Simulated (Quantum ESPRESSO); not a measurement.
**Collinear magnetic orders of LiVS2 with Quantum ESPRESSO**

A self-consistent run ends on one state, which hangs on the start. Several orders of LiVS2 are started in Quantum ESPRESSO and their energies compared.

Calculated with Quantum ESPRESSO 7.5; PBEsol; plane waves with GBRV 1.5 PBEsol potentials, no spin-orbit coupling.

## 1. Set-up

The structure is trigonal, space group P-3m1 (No. 164). The conventional cell has a = 3.380 Å, b = 3.380 Å, c = 6.138 Å, α = 90.00°, β = 90.00°, γ = 120.00°. Nearest to Li lie 6 S at 2.54 Å. V has 6 S at 2.43 Å nearest. Nearest to S lie 3 V at 2.43 Å and 3 Li at 2.54 Å. Farther neighbours and most contacts between anions are not listed.

The cell comes from the Crystallography Open Database.

## 2. Start 1: ferro +

The signs are those of the starting moments on the seeded atoms, the atoms that are given a moment.

File pw.in:

```
&CONTROL
  calculation = 'scf'
  prefix = 'pwscf'
  outdir = './tmp'
  pseudo_dir = './pseudo'
  disk_io = 'nowf'
/
&SYSTEM
  ibrav = 0
  celldm(1) = 8
  nat = 4
  ntyp = 3
  ecutwfc = 40
  ecutrho = 280
  nbnd = 23
  occupations = 'smearing'
  smearing = 'fd'
  degauss = 0.00367493
  nspin = 2
  starting_magnetization(1) = 0
  starting_magnetization(2) = 0.1538
  starting_magnetization(3) = 0
/
&ELECTRONS
  conv_thr = 8d-09
  electron_maxstep = 150
  mixing_beta = 0.3
/
ATOMIC_SPECIES
Li      6.9400 li_pbesol_v1.4.uspp.F.UPF
V      50.9415 v_pbesol_v1.4.uspp.F.UPF
S      32.0600 s_pbesol_v1.4.uspp.F.UPF
CELL_PARAMETERS alat
   0.7984801523841    0.0000000000000    0.0000000000000
  -0.3992400761920    0.6915040963793    0.0000000000000
   0.0000000000000    0.0000000000000    1.4499159906957
ATOMIC_POSITIONS crystal
Li      0.0000000000    0.0000000000    0.5000000000
V       0.0000000000    0.0000000000    0.0000000000
S       0.3333333333    0.6666666667    0.2350000000
S       0.6666666667    0.3333333333    0.7650000000
K_POINTS automatic
6 6 6 0 0 0
```

On the command line:

```console
> OMP_NUM_THREADS=1 mpirun -n 4 pw.x -nk 4 -in pw.in > pw.out
```

Output:

```text
Program PWSCF v.7.5 starts

     Message from routine setup:
     using ibrav=0 with symmetry is DISCOURAGED, use correct ibrav instead

     K-points division:     npool     =       4
     Subspace diagonalization in iterative solution of the eigenvalue problem:

     G-vector sticks info
     --------------------
     sticks:   dense  smooth     PW     G-vecs:    dense   smooth      PW
     Sum         793     451    139                32353    14009    2383

     Using Slab Decomposition

     bravais-lattice index     =            0
     lattice parameter (alat)  =       8.0000  a.u.
     unit-cell volume          =     409.8941 (a.u.)^3
     number of atoms/cell      =            4
     number of atomic types    =            3
     number of electrons       =        28.00
     number of Kohn-Sham states=           23
     kinetic-energy cutoff     =      40.0000  Ry
     charge density cutoff     =     280.0000  Ry
     scf convergence threshold =      8.0E-09
     mixing beta               =       0.3000
     number of iterations used =            8  plain     mixing
     Exchange-correlation= SLA  PW   PSX  PSC
                           (   1   4  10   8   0   0   0)

     celldm(1)=   8.000000  celldm(2)=   0.000000  celldm(3)=   0.000000
     celldm(4)=   0.000000  celldm(5)=   0.000000  celldm(6)=   0.000000

     crystal axes: (cart. coord. in units of alat)
               a(1) = (   0.798480   0.000000   0.000000 )
               a(2) = (  -0.399240   0.691504   0.000000 )
               a(3) = (   0.000000   0.000000   1.449916 )

     reciprocal axes: (cart. coord. in units 2 pi/alat)
               b(1) = (  1.252379  0.723062 -0.000000 )
               b(2) = (  0.000000  1.446123  0.000000 )
               b(3) = (  0.000000 -0.000000  0.689695 )

     PseudoPot. # 1 for Li read from file:
     li_pbesol_v1.4.uspp.F.UPF
     Pseudo is Ultrasoft, Zval =  3.0
     Generated by new atomic code, or converted to UPF format
     Using radial grid of  751 points,  5 beta functions with:
                l(1) =   0
                l(2) =   0
                l(3) =   0
                l(4) =   1
                l(5) =   1
     Q(r) pseudized with 10 coefficients,  rinner =    1.150   1.150   1.150

     PseudoPot. # 2 for V  read from file:
     v_pbesol_v1.4.uspp.F.UPF
     Pseudo is Ultrasoft + core correction, Zval = 13.0
     Generated by new atomic code, or converted to UPF format
     Using radial grid of  853 points,  6 beta functions with:
                l(1) =   0
                l(2) =   0
                l(3) =   1
                l(4) =   1
                l(5) =   2
                l(6) =   2
     Q(r) pseudized with  8 coefficients,  rinner =    1.100   1.100   1.100
                                                       1.100   1.100

     PseudoPot. # 3 for S  read from file:
     s_pbesol_v1.4.uspp.F.UPF
     Pseudo is Ultrasoft + core correction, Zval =  6.0
     Generated by new atomic code, or converted to UPF format
     Using radial grid of  907 points,  6 beta functions with:
                l(1) =   0
                l(2) =   0
                l(3) =   1
                l(4) =   1
                l(5) =   2
                l(6) =   2
     Q(r) pseudized with  8 coefficients,  rinner =    1.300   1.300   1.300
                                                       1.300   1.300

     atomic species   valence    mass     pseudopotential
     Li                3.00     6.94000     Li( 1.00)
     V                13.00    50.94150     V ( 1.00)
     S                 6.00    32.06000     S ( 1.00)

     Starting magnetic structure
     atomic species   magnetization
     Li              0.000
     V               0.154
     S               0.000

     12 Sym. Ops., with inversion, found

   Cartesian axes

     site n.     atom                  positions (alat units)
         1        Li     tau(   1) = (   0.0000000   0.0000000   0.7249580  )
         2        V      tau(   2) = (   0.0000000   0.0000000   0.0000000  )
         3        S      tau(   3) = (  -0.0000000   0.4610027   0.3407303  )
         4        S      tau(   4) = (   0.3992401   0.2305014   1.1091857  )

     number of k points=    34  Fermi-Dirac smearing, width (Ry)=  0.0037
                       cart. coord. in units 2pi/alat
        k(    1) = (   0.0000000   0.0000000   0.0000000), wk =   0.0046296
        k(    2) = (   0.0000000   0.0000000   0.1149492), wk =   0.0092593
        k(    3) = (   0.0000000   0.0000000   0.2298984), wk =   0.0092593
        k(    4) = (   0.0000000   0.0000000  -0.3448476), wk =   0.0046296
        k(    5) = (   0.0000000   0.2410205   0.0000000), wk =   0.0277778
        [... 29 further k-points ...]

     Dense  grid:    32353 G-vectors     FFT dimensions: (  36,  36,  64)

     Smooth grid:    14009 G-vectors     FFT dimensions: (  25,  25,  48)

     Check: negative core charge=   -0.000001
     Generating pointlists ...
     new r_m :   0.2476 (alat units)  1.9804 (a.u.) for type    1
     new r_m :   0.2365 (alat units)  1.8917 (a.u.) for type    2
     new r_m :   0.2365 (alat units)  1.8917 (a.u.) for type    3

     Initial potential from superposition of free atoms

     starting charge      27.5480, renormalised to      28.0000

     negative rho (up, down):  5.615E-04 4.101E-04
     Starting wfcs are   23 randomized atomic wfcs

     Self-consistent Calculation

     iteration #  1     ecut=    40.00 Ry     beta= 0.30
     Davidson diagonalization with overlap
     ethr =  1.00E-02,  avg # of iterations =  5.5

     negative rho (up, down):  6.098E-04 6.066E-04

     total energy              =    -207.16643569 Ry
     estimated scf accuracy    <       1.69150512 Ry

     total magnetization       =     0.85 Bohr mag/cell
     absolute magnetization    =     0.91 Bohr mag/cell

     iteration #  2     ecut=    40.00 Ry     beta= 0.30
     Davidson diagonalization with overlap
     ethr =  6.04E-03,  avg # of iterations =  2.1

     negative rho (up, down):  4.493E-04 5.794E-04

     total energy              =    -207.14275754 Ry
     estimated scf accuracy    <       4.39685950 Ry

     total magnetization       =     1.58 Bohr mag/cell
     absolute magnetization    =     1.96 Bohr mag/cell

     iteration #  3     ecut=    40.00 Ry     beta= 0.30
     Davidson diagonalization with overlap
     ethr =  6.04E-03,  avg # of iterations =  1.2

     negative rho (up, down):  4.070E-04 6.516E-04

     total energy              =    -207.70522901 Ry
     estimated scf accuracy    <       0.18098226 Ry

     total magnetization       =     1.28 Bohr mag/cell
     absolute magnetization    =     1.35 Bohr mag/cell

     [... further iterations left out ...]

     iteration # 12     ecut=    40.00 Ry     beta= 0.30
     Davidson diagonalization with overlap
     ethr =  7.26E-09,  avg # of iterations =  1.5

     negative rho (up, down):  1.560E-04 9.472E-04

     total energy              =    -207.70616400 Ry
     estimated scf accuracy    <       0.00000135 Ry

     total magnetization       =     1.52 Bohr mag/cell
     absolute magnetization    =     1.61 Bohr mag/cell

     iteration # 13     ecut=    40.00 Ry     beta= 0.30
     Davidson diagonalization with overlap
     ethr =  4.81E-09,  avg # of iterations =  1.4

     negative rho (up, down):  1.556E-04 9.476E-04

     total energy              =    -207.70616414 Ry
     estimated scf accuracy    <       0.00000003 Ry

     total magnetization       =     1.52 Bohr mag/cell
     absolute magnetization    =     1.61 Bohr mag/cell

     iteration # 14     ecut=    40.00 Ry     beta= 0.30
     Davidson diagonalization with overlap
     ethr =  9.86E-11,  avg # of iterations =  5.1

     negative rho (up, down):  1.556E-04 9.476E-04

     total energy              =    -207.70616419 Ry
     estimated scf accuracy    <       0.00000001 Ry

     total magnetization       =     1.52 Bohr mag/cell
     absolute magnetization    =     1.61 Bohr mag/cell

     iteration # 15     ecut=    40.00 Ry     beta= 0.30
     Davidson diagonalization with overlap
     ethr =  4.11E-11,  avg # of iterations =  1.0

     negative rho (up, down):  1.556E-04 9.476E-04

     Magnetic moment per site  (integrated on atomic sphere of radius R)
     atom   1 (R=0.248)  charge=  2.3781  magn=  0.0051
     atom   2 (R=0.236)  charge= 10.7975  magn=  1.2660
     atom   3 (R=0.236)  charge=  4.2081  magn= -0.0075
     atom   4 (R=0.236)  charge=  4.2081  magn= -0.0075

     End of self-consistent calculation

     [... lines left out ...]
     the Fermi energy is     9.0203 ev

!    total energy              =    -207.70616419 Ry
     estimated scf accuracy    <          1.7E-09 Ry
     smearing contrib. (-TS)   =      -0.00219449 Ry
     internal energy E=F+TS    =    -207.70396970 Ry

     The total energy is F=E-TS. E is the sum of the following terms:
     one-electron contribution =    -105.62577894 Ry
     hartree contribution      =      61.62495508 Ry
     xc contribution           =     -39.61699764 Ry
     ewald contribution        =    -124.08614820 Ry

     total magnetization       =     1.52 Bohr mag/cell
     absolute magnetization    =     1.61 Bohr mag/cell

     convergence has been achieved in  15 iterations

=------------------------------------------------------------------------------=
   JOB DONE.
=------------------------------------------------------------------------------=
```

Run time: 14 s. Hardware: 4 MPI ranks of Arm Neoverse V2, shared host; peak memory 0.4 GiB.

Spin moment in the atom's sphere by atom:

| atom | spin moment in the atom's sphere (μB) |
| --- | --- |
| Li1 | 0.01 |
| V2 | 1.27 |
| S3 | -0.01 |
| S4 | -0.01 |

Numbers from this step:

```
smearing term TS       : 0.02986 eV
magnetization          : 1.523 μB
absolute magnetization : 1.613 μB
final state            : ferromagnetic
```

## 3. Run 2, typed as antiferro q=(0,1/2,0) +−

The cell is doubled to 8 atoms to hold this order. The wavevector q is in fractions of the reciprocal vectors of the crystal's primitive cell, as the cells of these inputs are built from it; moments change sign between cells as cos(2π q·R).

File pw.in:

```
&CONTROL
  calculation = 'scf'
  prefix = 'pwscf'
  outdir = './tmp'
  pseudo_dir = './pseudo'
  disk_io = 'nowf'
/
&SYSTEM
  ibrav = 0
  celldm(1) = 8
  nat = 8
  ntyp = 4
  ecutwfc = 40
  ecutrho = 280
  nbnd = 39
  occupations = 'smearing'
  smearing = 'fd'
  degauss = 0.00367493
  nspin = 2
  starting_magnetization(1) = 0
  starting_magnetization(2) = 0.1538
  starting_magnetization(3) = -0.1538
  starting_magnetization(4) = 0
/
&ELECTRONS
  conv_thr = 1.6d-08
  electron_maxstep = 150
  mixing_beta = 0.3
/
ATOMIC_SPECIES
Li      6.9400 li_pbesol_v1.4.uspp.F.UPF
V1     50.9415 v_pbesol_v1.4.uspp.F.UPF
V2     50.9415 v_pbesol_v1.4.uspp.F.UPF
S      32.0600 s_pbesol_v1.4.uspp.F.UPF
CELL_PARAMETERS alat
   0.7984801523841    0.0000000000000    0.0000000000000
  -0.7984801523841    1.3830081927586    0.0000000000000
   0.0000000000000    0.0000000000000    1.4499159906957
ATOMIC_POSITIONS crystal
Li      0.0000000000    0.0000000000    0.5000000000
Li      0.0000000000    0.5000000000    0.5000000000
V1      0.0000000000    0.0000000000    0.0000000000
V2      0.0000000000    0.5000000000    0.0000000000
S       0.3333333333    0.3333333334    0.2350000000
S       0.3333333333    0.8333333333    0.2350000000
S       0.6666666667    0.1666666666    0.7650000000
S       0.6666666667    0.6666666666    0.7650000000
K_POINTS automatic
6 3 6 0 0 0
```

Output:

```text
[banner, memory and clock lines left out]
Program PWSCF v.7.5 starts

     Message from routine setup:
     using ibrav=0 with symmetry is DISCOURAGED, use correct ibrav instead

     bravais-lattice index     =            0
     lattice parameter (alat)  =       8.0000  a.u.
     unit-cell volume          =     819.7882 (a.u.)^3
     number of atoms/cell      =            8
     number of atomic types    =            4
     number of electrons       =        56.00
     number of Kohn-Sham states=           39
     kinetic-energy cutoff     =      40.0000  Ry
     charge density cutoff     =     280.0000  Ry
     scf convergence threshold =      1.6E-08
     mixing beta               =       0.3000
     number of iterations used =            8  plain     mixing
     Exchange-correlation= SLA  PW   PSX  PSC
                           (   1   4  10   8   0   0   0)

     celldm(1)=   8.000000  celldm(2)=   0.000000  celldm(3)=   0.000000
     celldm(4)=   0.000000  celldm(5)=   0.000000  celldm(6)=   0.000000

     crystal axes: (cart. coord. in units of alat)
               a(1) = (   0.798480   0.000000   0.000000 )
               a(2) = (  -0.798480   1.383008   0.000000 )
               a(3) = (   0.000000   0.000000   1.449916 )

     reciprocal axes: (cart. coord. in units 2 pi/alat)
               b(1) = (  1.252379  0.723062 -0.000000 )
               b(2) = (  0.000000  0.723062  0.000000 )
               b(3) = (  0.000000 -0.000000  0.689695 )

     PseudoPot. # 1 for Li read from file:
     li_pbesol_v1.4.uspp.F.UPF
     Pseudo is Ultrasoft, Zval =  3.0

     PseudoPot. # 2 for V  read from file:
     v_pbesol_v1.4.uspp.F.UPF
     Pseudo is Ultrasoft + core correction, Zval = 13.0

     PseudoPot. # 3 for V  read from file:
     v_pbesol_v1.4.uspp.F.UPF
     Pseudo is Ultrasoft + core correction, Zval = 13.0

     PseudoPot. # 4 for S  read from file:
     s_pbesol_v1.4.uspp.F.UPF
     Pseudo is Ultrasoft + core correction, Zval =  6.0

     atomic species   valence    mass     pseudopotential
     Li                3.00     6.94000     Li( 1.00)
     V1               13.00    50.94150     V ( 1.00)
     V2               13.00    50.94150     V ( 1.00)
     S                 6.00    32.06000     S ( 1.00)

     Starting magnetic structure
     atomic species   magnetization
     Li              0.000
     V1              0.154
     V2             -0.154
     S               0.000

      4 Sym. Ops., with inversion, found

   Cartesian axes

     site n.     atom                  positions (alat units)
         1        Li     tau(   1) = (   0.0000000   0.0000000   0.7249580  )
         2        Li     tau(   2) = (  -0.3992401   0.6915041   0.7249580  )
         3        V1     tau(   3) = (   0.0000000   0.0000000   0.0000000  )
         4        V2     tau(   4) = (  -0.3992401   0.6915041   0.0000000  )
         5        S      tau(   5) = (  -0.0000000   0.4610027   0.3407303  )
         6        S      tau(   6) = (  -0.3992401   1.1525068   0.3407303  )
         7        S      tau(   7) = (   0.3992401   0.2305014   1.1091857  )
         8        S      tau(   8) = (   0.0000000   0.9220055   1.1091857  )

     number of k points=    40  Fermi-Dirac smearing, width (Ry)=  0.0037
                       cart. coord. in units 2pi/alat
        k(    1) = (   0.0000000   0.0000000   0.0000000), wk =   0.0092593
        k(    2) = (   0.0000000   0.0000000   0.1149492), wk =   0.0185185
        k(    3) = (   0.0000000   0.0000000   0.2298984), wk =   0.0185185
        k(    4) = (   0.0000000   0.0000000  -0.3448476), wk =   0.0092593
        k(    5) = (   0.0000000   0.2410205   0.0000000), wk =   0.0185185
        [... 35 further k-points ...]

     Dense  grid:    64773 G-vectors     FFT dimensions: (  36,  72,  64)

     Smooth grid:    28039 G-vectors     FFT dimensions: (  25,  54,  48)

     Check: negative core charge=   -0.000001
     Generating pointlists ...
     new r_m :   0.2476 (alat units)  1.9804 (a.u.) for type    1
     new r_m :   0.2365 (alat units)  1.8917 (a.u.) for type    2
     new r_m :   0.2365 (alat units)  1.8917 (a.u.) for type    3
     new r_m :   0.2365 (alat units)  1.8917 (a.u.) for type    4

     Initial potential from superposition of free atoms

     starting charge      55.0960, renormalised to      56.0000

     negative rho (up, down):  9.716E-04 9.716E-04
     Starting wfcs are   46 randomized atomic wfcs

     Self-consistent Calculation

     iteration #  1     ecut=    40.00 Ry     beta= 0.30
     Davidson diagonalization with overlap
     ethr =  1.00E-02,  avg # of iterations =  4.5

     negative rho (up, down):  1.201E-03 1.201E-03

     total energy              =    -414.46683452 Ry
     estimated scf accuracy    <       3.08804110 Ry

     total magnetization       =     0.00 Bohr mag/cell
     absolute magnetization    =     2.06 Bohr mag/cell

     iteration #  2     ecut=    40.00 Ry     beta= 0.30
     Davidson diagonalization with overlap
     ethr =  5.51E-03,  avg # of iterations =  2.5

     negative rho (up, down):  1.037E-03 1.036E-03

     total energy              =    -414.57483507 Ry
     estimated scf accuracy    <       6.24002345 Ry

     total magnetization       =     0.00 Bohr mag/cell
     absolute magnetization    =     3.98 Bohr mag/cell

     [... further iterations left out ...]

     iteration # 17     ecut=    40.00 Ry     beta= 0.30
     Davidson diagonalization with overlap
     ethr =  2.17E-10,  avg # of iterations =  1.2

     negative rho (up, down):  1.104E-03 1.104E-03

     total energy              =    -415.42815943 Ry
     estimated scf accuracy    <       0.00000007 Ry

     total magnetization       =     0.00 Bohr mag/cell
     absolute magnetization    =     3.33 Bohr mag/cell

     iteration # 18     ecut=    40.00 Ry     beta= 0.30
     Davidson diagonalization with overlap
     ethr =  1.24E-10,  avg # of iterations =  1.4

     negative rho (up, down):  1.104E-03 1.104E-03

     Magnetic moment per site  (integrated on atomic sphere of radius R)
     atom   1 (R=0.248)  charge=  2.3778  magn= -0.0010
     atom   2 (R=0.248)  charge=  2.3778  magn=  0.0010
     atom   3 (R=0.236)  charge= 10.7987  magn=  1.3045
     atom   4 (R=0.236)  charge= 10.7987  magn= -1.3045
     atom   5 (R=0.236)  charge=  4.2060  magn=  0.0012
     atom   6 (R=0.236)  charge=  4.2060  magn= -0.0012
     atom   7 (R=0.236)  charge=  4.2060  magn= -0.0012
     atom   8 (R=0.236)  charge=  4.2060  magn=  0.0012

     End of self-consistent calculation

     [... lines left out ...]
     the Fermi energy is     8.9198 ev

!    total energy              =    -415.42815946 Ry
     estimated scf accuracy    <          9.4E-09 Ry
     smearing contrib. (-TS)   =      -0.00291910 Ry
     internal energy E=F+TS    =    -415.42524036 Ry

     The total energy is F=E-TS. E is the sum of the following terms:
     one-electron contribution =    -211.26255295 Ry
     hartree contribution      =     123.24759215 Ry
     xc contribution           =     -79.23798316 Ry
     ewald contribution        =    -248.17229639 Ry

     total magnetization       =     0.00 Bohr mag/cell
     absolute magnetization    =     3.33 Bohr mag/cell

     convergence has been achieved in  18 iterations
```

Elapsed: 82 s, on 4 MPI ranks; peak memory 0.79 GiB; 5.5 min of CPU time.

Spin moment in the atom's sphere by atom:

| atom | spin moment in the atom's sphere (μB) |
| --- | --- |
| Li1 | 0.00 |
| Li2 | 0.00 |
| V3 | 1.30 |
| V4 | -1.30 |
| S5 | 0.00 |
| S6 | 0.00 |
| S7 | 0.00 |
| S8 | 0.00 |

Numbers from this step:

| Property | Result |
| --- | --- |
| smearing term TS | 0.03972 eV |
| magnetization | 0 μB |
| absolute magnetization | 3.327 μB |
| final state | antiferromagnetic |

(Continued in part 2 of 2.)

[Logs and program files are shortened in this print: banners, set-up blocks, solver, clock and traceback lines can be left out without a mark of their own.]

[Logs are printed without paths, hosts, clocks, repeated set-up lines and the standing remarks that a program may print on its own settings, such as how far it seeks lower states.]

[Hosts, paths, dates, database ids (printed as entryN), source tags and the programs' standing remarks are cut or masked in the printed files.]

[Where a cell is said to come from a database of computed structures, the database is the Materials Project.]
